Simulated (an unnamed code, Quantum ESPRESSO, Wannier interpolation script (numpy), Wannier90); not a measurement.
# AlFe3: Hall response at cheaper and tighter settings, part 2 of 3

Aim: repeat the whole chain for AlFe3 with tighter settings, and see what each step buys.

unnamed code; PBE, plane waves, spinors with spin–orbit coupling; Wannier interpolation.

So far. Step 5 (The state with spin–orbit coupling, the unnamed code): Against the run before, the free energy moves by -741 meV an atom.

**6. Wannier functions**

Level of this step: PBE plane-wave DFT on spinors with spin-orbit coupling, norm-conserving fully relativistic potentials; Wannier functions (unnamed code).

The Wannier step is made anew for this run.

Trial orbitals: Al 3s, Al 3p, Fe 4s, Fe 4p and Fe 3d (62 spinor functions). The windows are counted from the Fermi energy of the run before: outer to 47.4 eV above it, frozen to 3.0 eV.

File input.yaml:

```yaml
crystal:
  lattice:
    - [0.0, 2.8871421494, 2.8871421494]
    - [2.8871421494, 0.0, 2.8871421494]
    - [2.8871421494, 2.8871421494, 0.0]
  atoms:
    - { symbol: Al, position: [0.0, 0.0, 0.0] }
    - { symbol: Fe, position: [0.5, 0.5, 0.5], spin: 2.8, spin_axis: [0.0, 0.0, 1.0] }
    - { symbol: Fe, position: [0.25, 0.25, 0.25], spin: 2.8, spin_axis: [0.0, 0.0, 1.0] }
    - { symbol: Fe, position: [0.75, 0.75, 0.75], spin: 2.8, spin_axis: [0.0, 0.0, 1.0] }
kpoints:
  mp_grid: { grid: [6, 6, 6] }
scf:
  occupations: { method: fermi_dirac, width: 0.05 }
  n_extra_bands: 37
  max_iter: 120
hamiltonian:
  xc: pbe
  pseudopotentials: { kind: nc_fr }
magnetization:
  noncollinear: true
  spin_orbit: true
basis:
  ecutwfc: 980.0
checkpoint:
  read: ck
  post_process_only: true
output:
  wannier:
    kmesh: [4, 4, 4]
    projections:
      - { species: Al, l: s, shell: 3 }
      - { species: Al, l: p, shell: 3 }
      - { species: Fe, l: s, shell: 4 }
      - { species: Fe, l: p, shell: 4 }
      - { species: Fe, l: d, shell: 3 }
    seedname: w
    disentanglement:
      window: [6.06, 63.22]
      frozen_window: [6.06, 18.84]
      conv_tol: 1.0e-07
      mix: 1.0
    minimise: true
    conv_tol: 1.0e-05
    max_iter: 1500
    write_tb: true
    ahc: { kmesh: [16, 16, 16], sigma_tolerance_s_per_cm: 25.0 }
```

Run with:

```console
dft run input.yaml --threads 16 --pin off --max-ram 30720MiB --backend cpu --events-out ev --progress --plain --runs-dir out
```

Numbers of over 12 decimals in the logs are rounded to 6 here.

The program printed:

```text
[...]
Fe: the file doesn't list 4p, so it is added from the neutral free atom
[...]
Crystal: 4 atoms, lattice volume = 48.132 Å³
Basis set: ecut = 980 eV, 3383 PW (Γ)
Bands: 88, of which v1, the nominal top of the filled ones, is band 51 counted from 1 (50 counted from 0)
Symmetry: 8 space group operations + 8 with time reversal
[...]
k-points: 30 of 216 (time reversal used)
[...]
k-point 0: bands = [... 47 lower, 14.9723, 14.9727, 16.7785, 16.8015, 16.8267, 17.5122, 17.5131, 17.6254, ... 33 higher]
  k-point 1: bands = [... 47 lower, 15.0196, 15.0263, 16.4635, 16.5638, 16.5754, 17.5015, 17.5108, 17.5875, ... 33 higher]
  k-point 2: bands = [... 47 lower, 14.9836, 14.9867, 16.0214, 16.0664, 16.0872, 16.2323, 17.3605, 17.3702, ... 33 higher]
  k-point 29: bands = [... 47 lower, 14.8806, 14.9325, 15.1169, 15.1195, 15.6092, 15.8497, 15.8793, 16.2944, ... 33 higher]
[...]
[key lines of the parts left out:]
Magnetization: |M| = 6.4194 μB,  M = (+0.0000, -0.0000, +6.4194) μB
Free energy (F): -10293.944071 eV
Fermi energy:    15.844382 eV
```

Elapsed: 57 s, on 16 threads of Intel Xeon 6975P-C (Granite Rapids), shared host; peak memory 6.3 GiB.

Read from the output:

```yaml
gauge_invariant_spread: 36.67 Å²
total_spread: 45.30 Å²
line_searches_of_the_spread: 63
subspace_iterations: 153
mean_miss_of_frozen_states_between_mesh_points: 0.01409 eV
```

The run warns that some states missed the solver's threshold; the test on the path below shows whether that reached the model.

**7. Berry-phase sums**

The script again builds its own model from the overlaps and sums it.

File berry.in:

```
seed = w
model = projections
fermi_energy = 15.84438
temperature = 300
threads = 16
electrons = 27
moments = -0.000 -0.000 -0.059  -0.000 -0.000 2.367  0.000 -0.000 2.038  0.000 -0.000 2.038
meshes = 28 28 28  64 64 64  96 96 96
reduce_mesh = true
outer_window = 6.06 63.08
frozen_window = 6.06 18.84
subspace_iterations = 15
spread_steps = 150
start = atomic
broadening = 0.1
plane = -0.0 -0.5 -0.5  0 1 0  0 0 1
plane_points = 61
node_window = 0.2
node_mesh = 10
tight_binding_limit = true
bands_file = bands.tsv
path = 0 0 0  0.5 0 0.5  0.625 0.25 0.625  0.375 0.375 0.75  0 0 0  0.5 0.5 0.5
check_window = 1.5
```

Run with:

```console
python berry.py berry.in
```

The program printed:

```text
Wannier interpolation of Berry-phase quantities

 bands 166, functions 62, k-points 64 (4 4 4), neighbours 8
 states in the outer window: 123 to 141; frozen: 32 to 38
 subspace: Omega_I = 37.1160 A^2 after 15 iterations; least singular value of the projections 8.80e-02; spread descent 27 steps; share on the trial orbitals 0.9845
 total spread 61.8293 A^2
   n      centre (A)                     spread (A^2)
   1    0.0000    0.0000    0.0000     1.1737
   2    0.0000    0.0000    0.0000     1.1739
   3    0.0000    0.0000    0.0000     1.2360
   4    0.0000    0.0000    0.0000     1.2309
   5    0.0000    0.0000    0.0000     1.2360
   6    0.0000    0.0000    0.0000     1.2309
[...]
sums are averaged over 16 operations of the point group (8 with time reversal)
 Fermi level of the model for 27 electrons at 300 K: 15.8137 eV (-31 meV from the typed one)

 bands on the path within 1.5 eV of the Fermi level: miss against the run's own, r.m.s. 12.1 meV, largest 121 meV (2144 levels)
 model ready after 29 s

 anomalous Hall conductivity at the Fermi level (S/cm)
   mesh            T = 0: yz          zx          xy    |  T: yz          zx          xy       seconds   points summed
   28   28   28          0.0         0.0      -797.9  |         0.0         0.0      -608.3      12.7     21952
   64   64   64          0.0         0.0      -595.6  |         0.0         0.0      -648.2      16.3     22336
   96   96   96          0.0         0.0      -646.0  |         0.0         0.0      -638.2      46.7     68032
 mesh 28 28 28: spin Hall z:xy x:yz y:zx    -163.7      96.7     162.5; orbital    2268.7    2342.1    2277.1; Nernst   0.000   0.000  -3.800
 mesh 64 64 64: spin Hall z:xy x:yz y:zx    -164.9      99.5     152.3; orbital    2270.5    2342.2    2278.5; Nernst   0.000   0.000  -4.444
 mesh 96 96 96: spin Hall z:xy x:yz y:zx    -164.0      94.6     155.6; orbital    2273.1    2343.2    2278.9; Nernst   0.000   0.000  -3.970
 without the off-diagonal position elements, mesh 64 64 64, at T:         0.0         0.0      -646.2
 largest part removed by the averaging on the shifted mesh 28 28 28 (noise of model and mesh): ahc 10, shc 24, ohc 9

 at the Fermi level, T = 300 K: states below 27.000, density of states 4.147 /eV a cell
 anomalous Nernst conductivity yz zx xy (A/(m K)):     0.000     0.000    -3.970
 plasma energies xx yy zz (eV):    4.574    4.574    4.568
 spin moment of the model (muB):    0.000    0.000    6.457
 orbital moment about the atoms (muB):   0.0000   0.0000   0.2205
 spin Hall conductivity ((hbar/e) S/cm); rows current, columns field
   x         0.0        0.0        0.0
             0.0        0.0       94.6
             0.0     -155.6        0.0
   y         0.0        0.0      -94.6
             0.0        0.0        0.0
           155.6        0.0        0.0
   z         0.0     -164.0        0.0
           164.0        0.0        0.0
             0.0        0.0        0.0
 orbital (atom-centred) Hall conductivity ((hbar/e) S/cm); rows current, columns field
   x         0.0        0.0        0.0
             0.0        0.0     2343.2
             0.0    -2278.9        0.0
   y         0.0        0.0    -2343.2
             0.0        0.0        0.0
          2278.9        0.0        0.0
   z         0.0     2273.1        0.0
         -2273.1        0.0        0.0
             0.0        0.0        0.0
[...]
curvature map on 61 x 61 points: largest |Omega| x y z (A^2)     1276.2      693.9      568.4

 touching points of neighbouring bands within 0.2 eV: 40 found (18 s; the search isn't exhaustive)
    k (fractional)              lower band  E-EF (eV)  Chern number
   0.3193  -0.0083   0.3110       26       0.128 line or unresolved
  -0.0083   0.3193   0.3110       26       0.128 line or unresolved
  -0.2878   0.3149   0.0271       26      -0.189 line or unresolved
   0.3149  -0.2878   0.0271       26      -0.189 line or unresolved
   0.2871  -0.3169   0.0000       27      -0.184 line or unresolved
  -0.3169   0.2871   0.0000       27      -0.184 line or unresolved
  -0.1637   0.4305   0.0000       27      -0.147 line or unresolved
   0.4305  -0.1637   0.0000       27      -0.147 line or unresolved
  -0.0140  -0.3598  -0.3739       26       0.054 line or unresolved
  -0.3598  -0.0140  -0.3739       26       0.054 line or unresolved
   0.3195   0.3195  -0.4338       27      -0.096 line or unresolved
  -0.2905   0.2095   0.4189       29       0.060 line or unresolved
   0.2095  -0.2905   0.4189       29       0.060 line or unresolved
   0.3183  -0.4868  -0.1685       28      -0.178 line or unresolved
  -0.4868   0.3183  -0.1685       28      -0.178 line or unresolved
  -0.2655  -0.2655   0.4084       26      -0.189 line or unresolved
  -0.1372  -0.1372   0.2866       26      -0.046 line or unresolved
   0.4189   0.4189   0.0162       28       0.050 line or unresolved
   0.2356  -0.4983  -0.2627       29      -0.138 line or unresolved
  -0.4983   0.2356  -0.2627       29      -0.138 line or unresolved
   0.3921   0.0269   0.4190       26       0.015 line or unresolved
   0.0269   0.3921   0.4190       26       0.015 line or unresolved
   0.4916  -0.2415   0.2500       29      -0.134 line or unresolved
  -0.2415   0.4916   0.2500       29      -0.134 line or unresolved
   0.4578  -0.4698  -0.0724       29      -0.023 line or unresolved
  -0.4698   0.4578  -0.0724       29      -0.023 line or unresolved
   0.4361   0.1925   0.0000       27      -0.034 line or unresolved
   0.1925   0.4361   0.0000       27      -0.034 line or unresolved
  -0.1925  -0.4361   0.0000       27      -0.034 line or unresolved
  -0.4361  -0.1925   0.0000       27      -0.034 line or unresolved
  -0.3262   0.2655   0.0000       26      -0.189 line or unresolved
   0.2655  -0.3262   0.0000       26      -0.189 line or unresolved
  -0.3947   0.2879   0.3174       27      -0.169 line or unresolved
   0.2879  -0.3947   0.3174       27      -0.169 line or unresolved
  -0.2879   0.0295   0.3174       27      -0.169 line or unresolved
   0.0295  -0.2879   0.3174       27      -0.169 line or unresolved
   0.2655   0.2655  -0.4084       26      -0.189 line or unresolved
  -0.1925  -0.1925   0.2436       27      -0.034 line or unresolved
   0.0329  -0.4502   0.1040       28      -0.062 line or unresolved
  -0.4502   0.0329   0.1040       28      -0.062 line or unresolved

 done after 146 s
```

Elapsed: 2.4 min, on 16 threads; peak memory 1.1 GiB; 25 min of CPU time.

Counting electrons on the dense mesh moves the Fermi energy by -31 meV from the typed one; the mesh and smearing of the self-consistent run and the miss of the model all enter. All sums of the script use the moved value.

The model follows the run's bands within 1.5 eV of the Fermi energy to 12 meV r.m.s. and 121 meV at worst, inside the 50 and 400 meV that were set as limits.

On the meshes from coarse to fine the Hall conductivity along the spin axis at 300 K reads -608, -648 and -638 S/cm. The last step changes it by about 2 %, so at the Fermi energy the sum has settled for this model.

On the meshes from coarse to fine the spin Hall component z:xy at 300 K reads -164, -165 and -164 (hbar/e) S/cm. The last step changes it by under 1 %, so at the Fermi energy the sum has settled for this model.

**8. The state with spin–orbit coupling, the unnamed code**

The chain is run anew with the cutoff, the self-consistent mesh, the Wannier mesh and the top of the frozen window raised together, so their effects aren't told apart.

Starting order: parallel moments, majority spin along (0.00, 0.00, 1.00).

input.yaml, the sections that differ from step 6:

```yaml
kpoints:
  mp_grid: { grid: [8, 8, 8] }
  band_path:
    path:
      - [0.0, 0.0, 0.0]
      - [0.5, 0.0, 0.5]
      - [0.625, 0.25, 0.625]
      - [0.375, 0.375, 0.75]
      - [0.0, 0.0, 0.0]
      - [0.5, 0.5, 0.5]
    npoints: 15
basis:
  ecutwfc: 1220.0
output:
  write_bands: true
  eigenvalues: true
checkpoint:
  write: ck
# crystal, scf, hamiltonian, magnetization: as in step 6
```

Run with:

```console
dft run input.yaml --threads 16 --pin off --max-ram 30720MiB --backend cpu --events-out ev --progress --plain --runs-dir out
```

The program printed:

```text
[...]
Crystal: 4 atoms, lattice volume = 48.132 Å³
Basis set: ecut = 1220 eV, 4645 PW (Γ)
Bands: 88, of which v1, the nominal top of the filled ones, is band 51 counted from 1 (50 counted from 0)
Symmetry: 8 space group operations + 8 with time reversal
[...]
k-points: 59 of 512 (time reversal used)
[...]
k-point 0: bands = [... 47 lower, 14.9983, 14.9988, 16.7607, 16.7835, 16.8090, 17.4810, 17.4823, 17.6069, ... 33 higher]
  k-point 1: bands = [... 47 lower, 15.0366, 15.0428, 16.5580, 16.6354, 16.6530, 17.4868, 17.4924, 17.5752, ... 33 higher]
  k-point 2: bands = [... 47 lower, 15.0429, 15.0467, 16.2278, 16.3026, 16.3116, 17.2659, 17.4175, 17.4325, ... 33 higher]
  k-point 58: bands = [... 47 lower, 14.8661, 14.9655, 15.1325, 15.1341, 15.6312, 15.8358, 15.8573, 16.2750, ... 33 higher]
[key lines of the parts left out:]
SCF converged after 18 iterations
Magnetization: |M| = 6.2919 μB,  M = (-0.0000, +0.0000, +6.2919) μB
Free energy (F): -10294.451719 eV
Fermi energy:    15.833171 eV
```

The job ended after 22 s (16 threads; peak memory 4.6 GiB).

This step gave:

| Property | Result |
| --- | --- |
| Fermi energy | 15.83 eV |
| magnetization | 6.292 μB |

The run ends ferromagnetic, in the typed pattern.

Against the run before, the free energy moves by -127 meV an atom.

**9. The Wannier set**

The Wannier step is made anew for this run.

Trial orbitals: Al 3s, Al 3p, Fe 4s, Fe 4p and Fe 3d (62 spinor functions). The windows are counted from the Fermi energy of the run before: outer to 47.4 eV above it, frozen to 4.0 eV.

input.yaml, the sections that differ from step 8:

```yaml
kpoints:
  mp_grid: { grid: [8, 8, 8] }
checkpoint:
  read: ck
  post_process_only: true
output:
  wannier:
    kmesh: [5, 5, 5]
    projections:
      - { species: Al, l: s, shell: 3 }
      - { species: Al, l: p, shell: 3 }
      - { species: Fe, l: s, shell: 4 }
      - { species: Fe, l: p, shell: 4 }
      - { species: Fe, l: d, shell: 3 }
    seedname: w
    disentanglement:
      window: [6.06, 63.21]
      frozen_window: [6.06, 19.83]
      conv_tol: 1.0e-07
      mix: 1.0
    minimise: true
    conv_tol: 1.0e-05
    max_iter: 1500
    write_tb: true
    ahc: { kmesh: [15, 15, 15], sigma_tolerance_s_per_cm: 10.0 }
# crystal, scf, hamiltonian, magnetization, basis: as in step 8
```

The program printed:

```text
[...]
Fe: the file doesn't list 4p, so it is added from the neutral free atom
[...]
Crystal: 4 atoms, lattice volume = 48.132 Å³
Basis set: ecut = 1220 eV, 4645 PW (Γ)
Bands: 88, of which v1, the nominal top of the filled ones, is band 51 counted from 1 (50 counted from 0)
Symmetry: 8 space group operations + 8 with time reversal
[...]
k-points: 59 of 512 (time reversal used)
[...]
k-point 0: bands = [... 47 lower, 14.9983, 14.9988, 16.7607, 16.7835, 16.8090, 17.4810, 17.4823, 17.6069, ... 33 higher]
  k-point 1: bands = [... 47 lower, 15.0366, 15.0428, 16.5580, 16.6354, 16.6530, 17.4868, 17.4924, 17.5752, ... 33 higher]
  k-point 2: bands = [... 47 lower, 15.0429, 15.0467, 16.2278, 16.3026, 16.3116, 17.2659, 17.4175, 17.4325, ... 33 higher]
  k-point 58: bands = [... 47 lower, 14.8661, 14.9655, 15.1325, 15.1341, 15.6312, 15.8358, 15.8573, 16.2750, ... 33 higher]
[...]
[key lines of the parts left out:]
Magnetization: |M| = 6.2919 μB,  M = (-0.0000, +0.0000, +6.2919) μB
Free energy (F): -10294.451719 eV
Fermi energy:    15.833171 eV
```

It took 2 min on 16 threads; peak memory 8.2 GiB; 25 min of CPU time.

Read from the output:

```
gauge-invariant spread                         : 38.39 Å²
total spread                                   : 47.46 Å²
line searches of the spread                    : 79
subspace iterations                            : 207
mean miss of frozen states between mesh points : 0.007323 eV
```

The run warns that some states missed the solver's threshold; the test on the path below shows whether that reached the model.

(Continued in part 3 of 3.)

[Logs and program files are shortened in this print: banners, set-up blocks, solver, clock and traceback lines can be left out without a mark of their own.]

[Logs are printed without paths, hosts, clocks, repeated set-up lines and the standing remarks that a program may print on its own settings, such as how far it seeks lower states.]

[Hosts, paths, dates, database ids (printed as entryN), source tags and the programs' standing remarks are cut or masked in the printed files.]

[Where a cell is said to come from a database of computed structures, the database is the Materials Project.]

[Lattice constants of own cells that a recipe calls measured were typed without a cited source.]

[This study's Quantum ESPRESSO runs used version 7.5.]
